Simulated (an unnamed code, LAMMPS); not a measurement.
# A ladder of settings on aqueous N(CH3)4+ and HSO4-, 3.7 mol of salt per kg of water at 300 K (204 atoms)

One fixed geometry of aqueous N(CH3)4+ and HSO4-, 3.7 mol of salt per kg of water at 300 K (204 atoms) is solved on a ladder of settings. A setting counts as converged where the r.m.s. difference of forces stays under 1 % of the r.m.s. force.

Program: the unnamed code. Level of theory: Kohn-Sham DFT, PBE+D3(BJ), PAW (set soft_2), plane waves. Results are calculated unless marked as measured.

## (1) Starting point

The cell holds 204 atoms: 12 C, 3 N, 129 H, 57 O and 3 S. Its edges and angles: a = 12.541 Å, b = 12.541 Å, c = 12.541 Å, α = 90.0°, β = 90.0°, γ = 90.0°. 45 H2O, 3 N(CH3)4+, 3 HSO4- placed at random, at 1.11 g/cm³; overlaps pushed apart, then 10 ps at 420 K with MMFF94 bonds, angles, torsions, charges and radii (Halgren, J. Comput. Chem. 17, 490 (1996)) in harmonic and 12-6 forms; SPC/E water (Berendsen, Grigera and Straatsma, J. Phys. Chem. 91, 6269 (1987)). Snapshot after 20 ps at 300 K and fixed volume.

What the set-up can't give: The network of contacts between molecules at the start is that of the classical potential that made the cell, and needn't be the one that DFT or experiment would give. The concentration wasn't checked against solubility and may exceed it. The density was typed from a rule of thumb and may lie off the real one at this temperature. Only the Γ point is sampled, in a cell whose shortest periodic width is 13 Å.

## (2) The classical run that made the cell

A classical potential supplies the starting structure, since it reaches far longer times than DFT.

This step: classical MD, MMFF94 bonds, angles, torsions, charges and radii (Halgren, J. Comput. Chem. 17, 490 (1996)) in harmonic and 12-6 forms; SPC/E water (Berendsen, Grigera and Straatsma, J. Phys. Chem. 91, 6269 (1987)) (LAMMPS 22 Jul 2025 - Update 4).

Contents of in.lmp:

```
# aqueous N(CH3)4+ and HSO4-, 3.7 mol of salt per kg of water
units real
atom_style full
boundary p p p
bond_style harmonic
angle_style harmonic
dihedral_style opls
improper_style harmonic
special_bonds lj 0 0 0.5 coul 0 0 0.75
read_data data.lmp
neigh_modify delay 0 every 1 check yes one 4000
comm_modify cutoff 12.0
timestep 0.5
thermo_style custom step time temp pe press density
thermo_modify norm yes
# push overlapping molecules apart
pair_style soft 2.6
pair_coeff * * 0.0
variable a equal ramp(1,60)
fix ad all adapt 1 pair soft a * * v_a
velocity all create 420 738791 mom yes dist gaussian
fix lim all nve/limit 0.03
fix lan all langevin 420 420 50 738792 zero yes
thermo 1000
run 3000 post no
unfix ad
pair_style lj/cut/coul/long 9.0
pair_modify mix arithmetic tail yes
pair_coeff 1 1 0.0678 3.3680   # C
pair_coeff 2 2 0.0721 3.3270   # N
pair_coeff 3 3 0.0216 2.5400   # H
pair_coeff 4 4 0.0763 3.0430   # O
pair_coeff 5 5 0.2681 3.4180   # S
pair_coeff 6 6 0.0763 3.0960   # O
# [... 22 lines left out ...]
compute msd all msd com yes
thermo 5000
fix md all nvt temp 300 300 100
run 20000 post no
print "== T300: mean square displacement over the hold $(c_msd[4]:%.2f) A^2"
unfix md
uncompute msd
write_dump all custom T300.dump id type xs ys zs modify sort id
```

Launch:

```bash
> lmp -in in.lmp -log none -nocite
```

Numbers of over 12 decimals in the logs are rounded to 6 here.

The log of the run:

```text
LAMMPS (22 Jul 2025 - Update 4)
Reading data file ...
  orthogonal box = (0 0 0) to (12.54068 12.54068 12.54068)
  204 atoms
  orthogonal box = (0 0 0) to (12.54068 12.54068 12.54068)
  153 bonds
  156 angles
  117 dihedrals
   Step          Time           Temp          PotEng         Press         Density
         0   0              420            0.50802534     4979.6551      1.1149998
      1000   500            419.43106      1.3742565      40686.452      1.1149998
      2000   1000           391.13165      1.2480923      42845.406      1.1149998
      3000   1500           415.75223      1.1937705      43149.955      1.1149998
PPPM initialization ...
WARNING: System is not charge neutral, net charge = -0.0003
  G vector (1/distance) = 0.30288768
  grid = 8 8 8
  estimated relative force accuracy = 6.2328446e-05
   Step          Time           Temp          PotEng         Press         Density
      3000   1500           415.75223     -1.3102347      23385.04       1.1149998
      3100   1550           415.75223     -6.2365975     -226.21732      1.1149998
      3200   1600           415.75223     -6.4652182      3648.1598      1.1149998
      3300   1650           415.75223     -6.6205231      2054.6697      1.1149998
[... 3 lines left out ...]
  Energy initial, next-to-last, final =
     -1.31023467873394  -6.61919094069943    -6.620523136685
  Force two-norm initial, final = 781.32541 22.291451
  Iterations, force evaluations = 300 594
   Step          Time           Temp          PotEng         Press         Density
         0   0              420           -6.6205231      2114.2442      1.1149998
      1000   500            388.6179      -5.320449       9257.2541      1.1149998
      2000   1000           410.26897     -5.3030238      7696.1248      1.1149998
   Step          Time           Temp          PotEng         Press         Density
      2000   1000           527.11773     -5.6047849      11237.013      1.1149998
[... 5 lines left out ...]
   Step          Time           Temp          PotEng         Press         Density
[... 4 lines left out ...]
   Step          Time           Temp          PotEng         Press         Density
[... 2 lines left out ...]
     25000   24000          272.58168     -5.8937515      1356.9227      1.1149998
     30000   29000          284.16514     -5.9667581     -222.31866      1.1149998
     35000   34000          324.197       -5.8846617      7662.2038      1.1149998
     37000   36000          307.13951     -5.9061761     -676.62873      1.1149998
== T300: mean square displacement over the hold 8.69 A^2
```

The input also reads data.lmp (atoms, bonds and types; not printed here).

## (3) Plane-wave single point

The first run fixes the reference, at a cutoff of 420 eV.

Contents of input.yaml:

```yaml
crystal:
  lattice:
    - [12.54068, 0.0, 0.0]
    - [0.0, 12.54068, 0.0]
    - [0.0, 0.0, 12.54068]
  atoms:
    - { symbol: C, position: [0.67992, 0.47826, 0.79887] }
    - { symbol: "N", position: [0.70087, 0.52772, 0.69337] }
    - { symbol: C, position: [0.7164, 0.64794, 0.70804] }
    - { symbol: C, position: [0.79878, 0.4817, 0.64717] }
    - { symbol: C, position: [0.60795, 0.50322, 0.61827] }
    - { symbol: H, position: [0.68687, 0.39551, 0.78177] }
    - { symbol: H, position: [0.73812, 0.51001, 0.8598] }
    - { symbol: H, position: [0.59603, 0.49796, 0.81849] }
    - { symbol: H, position: [0.73015, 0.68238, 0.63152] }
    - { symbol: H, position: [0.64053, 0.68304, 0.73864] }
    - { symbol: H, position: [0.7884, 0.66218, 0.75718] }
    - { symbol: H, position: [0.78626, 0.39837, 0.62311] }
    - { symbol: H, position: [0.85871, 0.4954, 0.70558] }
    - { symbol: H, position: [0.82074, 0.53813, 0.57825] }
    - { symbol: H, position: [0.61681, 0.41858, 0.60517] }
    - { symbol: H, position: [0.53204, 0.51841, 0.66202] }
    - { symbol: H, position: [0.61682, 0.55099, 0.54248] }
    - { symbol: C, position: [0.04284, 0.31315, 0.29262] }
    - { symbol: "N", position: [0.14689, 0.3501, 0.26054] }
    - { symbol: C, position: [0.16191, 0.32401, 0.14623] }
    - { symbol: C, position: [0.14922, 0.46829, 0.27762] }
    - { symbol: C, position: [0.22828, 0.30072, 0.33131] }
    - { symbol: H, position: [0.04102, 0.22636, 0.28055] }
    - { symbol: H, position: [0.03627, 0.34868, 0.3738] }
    - { symbol: H, position: [0.98693, 0.34495, 0.23362] }
    - { symbol: H, position: [0.09359, 0.35895, 0.10501] }
    - { symbol: H, position: [0.23204, 0.35259, 0.11772] }
    - { symbol: H, position: [0.14849, 0.24221, 0.12729] }
    - { symbol: H, position: [0.22182, 0.50292, 0.25949] }
    - { symbol: H, position: [0.11936, 0.48906, 0.35791] }
    - { symbol: H, position: [0.09913, 0.50463, 0.21562] }
    - { symbol: H, position: [0.221, 0.21349, 0.31835] }
    [... 166 atom lines left out ...]
    - { symbol: O, position: [0.07591, 0.457, 0.85184] }
    - { symbol: H, position: [0.13436, 0.40648, 0.87156] }
    - { symbol: H, position: [0.0531, 0.49779, 0.91645] }
    - { symbol: O, position: [0.4269, 0.7757, 0.21136] }
    - { symbol: H, position: [0.3546, 0.74278, 0.21826] }
    - { symbol: H, position: [0.42676, 0.82769, 0.1509] }
kpoints:
  mp_grid: { grid: [1, 1, 1] }
hamiltonian:
  xc: pbe
  dispersion: d3bj
scf:
  occupations: { method: fixed }
output:
  forces: true
  stress: true
  populations: true
  dos:
    method: { smearing: { sigma: 0.1 } }
    de: 0.1
    projected: { site_lists: { C: [C], H: [H], "N": ["N"], O: [O], S: [S] } }
  eigenvalues: true
  write_density: true
  write_potential: true
  volumetric_format: npy
  elf: true
```

Launch:

```bash
> dft run input.yaml --threads 8 --pin off --max-ram 15872MiB --backend cpu --events-out ev --progress --plain --runs-dir out
```

The log of the run:

```text
Engine: dft, x86_64-unknown-linux-gnu
Pseudopotentials: kind: paw
Pseudopotential: C, paw, valence charge 4, recommended cutoff 420 eV (normal), C.paw
Pseudopotential: N, paw, valence charge 5, recommended cutoff 420 eV (normal), N.paw
Pseudopotential: H, paw, valence charge 1, recommended cutoff 420 eV (normal), H.paw
Pseudopotential: O, paw, valence charge 6, recommended cutoff 420 eV (normal), O.paw
Pseudopotential: S, paw, valence charge 6, recommended cutoff 420 eV (normal), S.paw
[... 5 lines on functional and potentials left out ...]
Crystal: 204 atoms, lattice volume = 1972.256 Å³
Basis set: ecut = 420 eV, 38497 PW (Γ), exchange–correlation on 180×180×180 points (8 copies of the dense FFT grid, shifted against one another)
Bands: 480, of which v1, the nominal top of the filled ones, is band 276 counted from 1 (275 counted from 0)
Symmetry: 1 space group operations
Space group: P1 (ITA 1), of the structure as read, at distance tolerance 1.3e-4 Å
k-points: 1
[... 11 lines on functional and potentials left out ...]
Initial density: superposition of atomic densities (neutral atoms: chi_scale 0, normalization atom), corrected by the library's trained network
Initial wavefunctions: pseudopotential atomic-orbital guess
Functional: x = pbe(κ = 0.804, μ = 0.219515), c = pbe(β = 0.066725)
SCF iter   1: F=—  HF=-41286.447117 eV  |F-HF|=—  |Δ(HF+E_count)|=         —  Δρ=3.89e-3  dr2=2.97e-1  ethr=1.77e-3  ⟨swp⟩=4.0  Hψ=1869  notcnv=0  defer=200
preconditioner: auto → Resta (q_TF=auto, 2.207 Å⁻¹)  ε∞=2.3  [insulator: Δε(μ)=4.511 eV  Ē_g=17.364 eV  n_scr=364 (ndim 8)  ℏωp=19.5 eV  f_vac=0.247  ε∞_Penn≈2.3]
SCF iter   2: F=—  HF=-41286.327013 eV  |F-HF|=—  |Δ(HF+E_count)|=   1.20e-1  Δρ=1.68e-3  dr2=5.23e-2  ethr=5.38e-5  ⟨swp⟩=2.0  Hψ=756  notcnv=0  defer=202
SCF iter   3: F=—  HF=-41286.313876 eV  |F-HF|=—  |Δ(HF+E_count)|=   1.31e-2  Δρ=7.25e-4  dr2=1.30e-2  ethr=9.48e-6  ⟨swp⟩=2.0  Hψ=555  notcnv=0  defer=202
SCF iter   4: F=—  HF=-41286.312439 eV  |F-HF|=—  |Δ(HF+E_count)|=   1.44e-3  Δρ=2.18e-4  dr2=1.11e-3  ethr=2.35e-6  ⟨swp⟩=2.0  Hψ=555  notcnv=0  defer=202
SCF iter   5: F=—  HF=-41286.312417 eV  |F-HF|=—  |Δ(HF+E_count)|=   2.19e-5  Δρ=1.19e-4  dr2=2.48e-4  ethr=2.01e-7  ⟨swp⟩=2.0  Hψ=561  notcnv=0  defer=202
SCF iter   6: F=—  HF=-41286.312390 eV  |F-HF|=—  |Δ(HF+E_count)|=   2.74e-5  Δρ=4.38e-5  dr2=3.42e-5  ethr=4.49e-8  ⟨swp⟩=2.0  Hψ=558  notcnv=0  defer=197
SCF iter   7: F=—  HF=-41286.315476 eV  |F-HF|=—  |Δ(HF+E_count)|=   3.09e-3  Δρ=1.33e-5  dr2=3.02e-6  ethr=6.19e-9  ⟨swp⟩=2.0  Hψ=753  notcnv=0  defer=197
SCF iter   8: F=—  HF=-41286.315477 eV  |F-HF|=—  |Δ(HF+E_count)|=   1.28e-6  Δρ=7.34e-6  dr2=8.98e-7  ethr=5.47e-10  ⟨swp⟩=2.0  Hψ=559  notcnv=0  defer=197
SCF iter   9: F=-41286.315477 eV  HF=-41286.315477 eV  |F-HF|=1.86e-8  |Δ(HF+E_count)|=   6.95e-8  Δρ=1.68e-6  dr2=4.85e-8  ethr=1.81e-11  ⟨swp⟩=20.0  Hψ=4819  notcnv=0
SCF 1 converged in 9 iterations: F = -41286.315477 eV  dr2 = 4.85e-8
  greatest PAW one-centre occupation: 0.879 electrons in one spin orbital (limit 2), on the O atom at site 66 (counted from 0), in its partial waves of l = 0
WARN: The input density's exchange-correlation potential varies sharply where the density is thin. Do not read a vacuum level from v_tot or v_xc, or from such a field of the output density. On a cell that repeats whose density bears no net charge and no dipole along the vacuum's axis use v_es (v_loc + v_h of the components); [...]
SCF converged after 9 iterations
Free energy (F): -41286.315477 eV
Harris-Foulkes:  -41286.315477 eV  (|F-HF|=1.86e-8)
Internal energy: -41286.315477 eV  (E = F + TS)
E sigma→0 (E₀):  -41286.315477 eV
Fermi energy:    -1.660200 eV
--- Per-component energies (eV) ---
  E_band       = -4948.814456
  E_kinetic    = 13614.422551
  E_local      = -43251.328744  (includes V_loc(G=0)·N_el)
  E_nonlocal   = 3502.579237
  E_hartree    = 15761.141743
  E_xc         = -6377.492163
  E_vxc        = -8019.297314  (∫ρ·V_xc dr)
  E_paw        = -12489.868567  (= ΣΔE_a)
  E_vpaw       = -2317.463538  (= ΣTr[D̂ρ^β])
  E_aug_tail   = -0.014347  (compensation charges beyond the density's cutoff)
  E_ewald      = -12037.129285
  E_disp       = -8.625902  (pairwise vdW)
  E_smearing   = -0.000000  (= −TS)
  E_closure    = -0.000000  (closes the sum)
  Σ components = -41286.315477   (vs F -41286.315477, Δ=0.00e0)
--- Forces (eV/Å), atoms counted from 1 ---
  atom   1  C     -0.43680256     1.09238378     0.35950815
  atom   2  N     -0.59610323     1.41832587    -0.24485586
  atom   3  C     -0.63599338    -0.57292133     0.43429302
  atom   4  C      0.21328945     1.73832274    -1.88565416
  atom   5  C      0.23023444     0.98202603     0.36051389
  atom   6  H      0.10681550    -1.16707287     0.59499919
  atom   7  H     -0.67954813    -0.60338484    -0.77588452
  atom   8  H      0.58875320    -0.14263749     0.33097468
  atom   9  H      0.14102324     0.20395682    -0.88658425
  atom  10  H      0.75746324    -0.32137679     0.15263526
  atom  11  H     -0.60201661    -0.11183994     0.07388952
  atom  12  H      0.25107362     0.30451236     0.14692975
  atom  13  H      0.99220919    -0.43765275     0.66276096
  atom  14  H     -0.29245274    -1.40765859     0.77803705
[...]
atom 203  H      0.25950526     0.76318384    -0.43851987
  atom 204  H     -0.42678313    -1.09599259     0.84634015
  max |Σ_I F_I| component: 1.09e-4 eV/Å
--- Stress (GPa, compression-positive) ---
        0.712113      -0.352303      -0.718983
       -0.352303      -0.306047       0.145547
       -0.718982       0.145547      -1.289300
  P = ⅓ Tr σ = -0.2944 GPa (-2.944 kbar)
--- Band table (eV) ---
  k-point 0: bands = ["-26.3243", "-25.2119", "-25.0284", "-22.6825", [... 464 levels ...], "11.5180", "11.5402", "11.5770", "11.6130", "11.6326", "11.6735", "11.6821", "11.7186", "11.7499", "11.7835", "11.8125", "11.8480"]
--- Löwdin populations: 204 sites ---
  site symbol       q [e]
     0      C      4.3214
     1      N      4.8527
     2      C      4.3413
[...]
203      H      0.6072
  spilling = 0.013314 (of n_electrons = 552.000000)
```

Run time: 15 s. Hardware: 8 threads of Intel Xeon Platinum 8488C (Sapphire Rapids), shared host; peak memory 3 GiB; 97 s of CPU time.

The program notes that the exchange-correlation potential is rough where the density is thin.

The run gave:

```yaml
free_energy: -41286.3155 eV
free_energy_per_atom: -202.3839 eV/atom
scf_cycles: 9
pressure: -0.2944 GPa
r_m_s_force_component: 0.6775 eV/Å
longest_force: 3.424 eV/Å
fermi_energy: -1.66 eV
spacing_of_highest_filled_and_lowest_empty_level: 4.519 eV
spilling_of_the_projection: 0.01331
```

The r.m.s. force component of 0.68 eV/Å and the pressure of -0.29 GPa set the scale for the differences below.

## (4) Support functions medium

With localised support functions most steps grow linearly with size, though the diagonalisation grows faster unless the density matrix is cut; this run measures error and cost at this size. Besides, the program derives a nominal cutoff of 464 eV for this run, against the reference's 420.

This step: Kohn-Sham DFT, PBE+D3(BJ), PAW (set soft_2), localised support functions (medium) (unnamed code).

input.yaml, the sections that differ from step 3:

```yaml
scf:
  occupations: { method: fixed }
  eigensolver: { kind: { support_functions: { accuracy: medium } } }
  max_iter: 150
output:
  forces: true
  stress: true
  populations: true
  dos:
    method: { smearing: { sigma: 0.08 } }
    de: 0.1
    projected: { site_lists: { C: [C], H: [H], "N": ["N"], O: [O], S: [S] } }
  eigenvalues: true
# crystal, kpoints, hamiltonian: as in step 3
```

The log of the run:

```text
Warning: scf.eigensolver.kind.support_functions: disabling space-group detection — the functions' gradient is summed over unrotated k-points, so no spatial operation reduces the k-mesh or symmetrises the density; time reversal is kept, so that k and −k are solved as one point where they differ and the mesh holds both, and exact exchange and, on two spinor components, a DFT+U term hold to it where the run has them: [...]
Warning: basis.ecutwfc = 464 eV, auto-derived: no grid that the accuracy of the support functions lays serves the files at the lower one that their records recommend; a deck with other species or settings can derive another value
settings of this run that can trade accuracy for cost: scf.eigensolver.kind.support_functions [...]
[...]
Crystal: 204 atoms, lattice volume = 1972.256 Å³
Basis set: ecut = 464 eV, 44713 PW (Γ), exchange–correlation on 180×180×180 points (8 copies of the dense FFT grid, shifted against one another)
Bands: 332, of which v1, the nominal top of the filled ones, is band 276 counted from 1 (275 counted from 0)
Symmetry: 1 space group operations
k-points: 1
[...]
SCF iter   1: F=—  HF=-41290.146239 eV  |F-HF|=—  |Δ(HF+E_count)|=         —  Δρ=1.08e-1  dr2=2.03e2  ethr=1.00e-1
[...]
SCF iter  12: F=—  HF=-41287.373009 eV  |F-HF|=—  |Δ(HF+E_count)|=   3.01e-3  Δρ=1.37e-5  dr2=5.88e-6  ethr=3.31e-9  κ⁻¹=5.0e-5(r=7)
SCF iter  13: F=-41287.377370 eV  HF=-41287.377370 eV  |F-HF|=8.64e-8  |Δ(HF+E_count)|=   4.36e-3  Δρ=8.08e-6  dr2=1.52e-6  ethr=1.06e-9
SCF 1 converged in 13 iterations: F = -41287.404406 eV  dr2 = 1.52e-6
[...]
output.dos: on the support functions the solved levels are converged up to 7.907 eV from the Fermi level, so that the curves end at 7.438 eV, below the run's highest bands: a larger scf.n_extra_bands or scf.max_iter (beside forces or a stress its default or more) can extend them
SCF converged after 13 iterations
Stability not checked: this state was not tested for a lower state beside it, because the mixer in use, unlike msr1, does not test its closes by its own steps (another_mixer; see scf.mixing.algorithm and scf.lower_state_search)
Free energy (F): -41287.404406 eV
[...]
Internal energy: -41287.404406 eV  (E = F + TS)
E sigma→0 (E₀):  -41287.404406 eV
Fermi energy:    -1.660887 eV
[...]
Σ components = -41287.404406   (vs F -41287.404406, Δ=0.00e0)
--- Forces (eV/Å), atoms counted from 1 ---
  atom   1  C     -0.44074457     1.08678791     0.36605204
  atom   2  N     -0.59601448     1.41710422    -0.24500120
  atom   3  C     -0.63419389    -0.56256978     0.43324377
  atom   4  C      0.22114929     1.73463438    -1.88746780
[...]
atom 204  H     -0.42893240    -1.10946881     0.86181178
  max |Σ_I F_I| component: 4.78e-3 eV/Å
--- Stress (GPa, compression-positive) ---
        0.648563      -0.346476      -0.722185
       -0.346476      -0.370553       0.142532
       -0.722181       0.142531      -1.359157
  P = ⅓ Tr σ = -0.3604 GPa (-3.604 kbar)
--- Band table (eV) ---
[...]
--- Löwdin populations: 204 sites ---
  site symbol       q [e]
     0      C      4.3213
     1      N      4.8523
     2      C      4.3412
[...]
203      H      0.6074
  spilling = 0.013336 (of n_electrons = 552.000000)
[...]
```

It took 79 s on 8 threads; peak memory 3.8 GiB.

The program notes that the band table was not solved further than the SCF left it and it switched symmetry off.

Keys that differ from the reference: support_functions.accuracy = "medium" and scf.max_iter = 150.

Forces differ from the reference by 11 meV/Å r.m.s., 1.6 % of their size, over a tolerance of 1 %; the energy by -5.3 meV/atom and the pressure by -0.066 GPa. It took 79 s and 13 cycles; the reference's time can't be set against it, since the two runs asked for unlike analyses.

(Part 1 of 3 ends here.)

[Logs are printed without paths, hosts, clocks, repeated set-up lines and the standing remarks that a program may print on its own settings, such as how far it seeks lower states.]

[Hosts, paths, dates, database ids (printed as entryN), source tags and the programs' standing remarks are cut or masked in the printed files.]

[The MMFF94 radii named for the starting cell were scaled by 0.96; in molecules described by MMFF94, hydrogen bound to N, O or S took a small fixed 12-6 site in their place.]
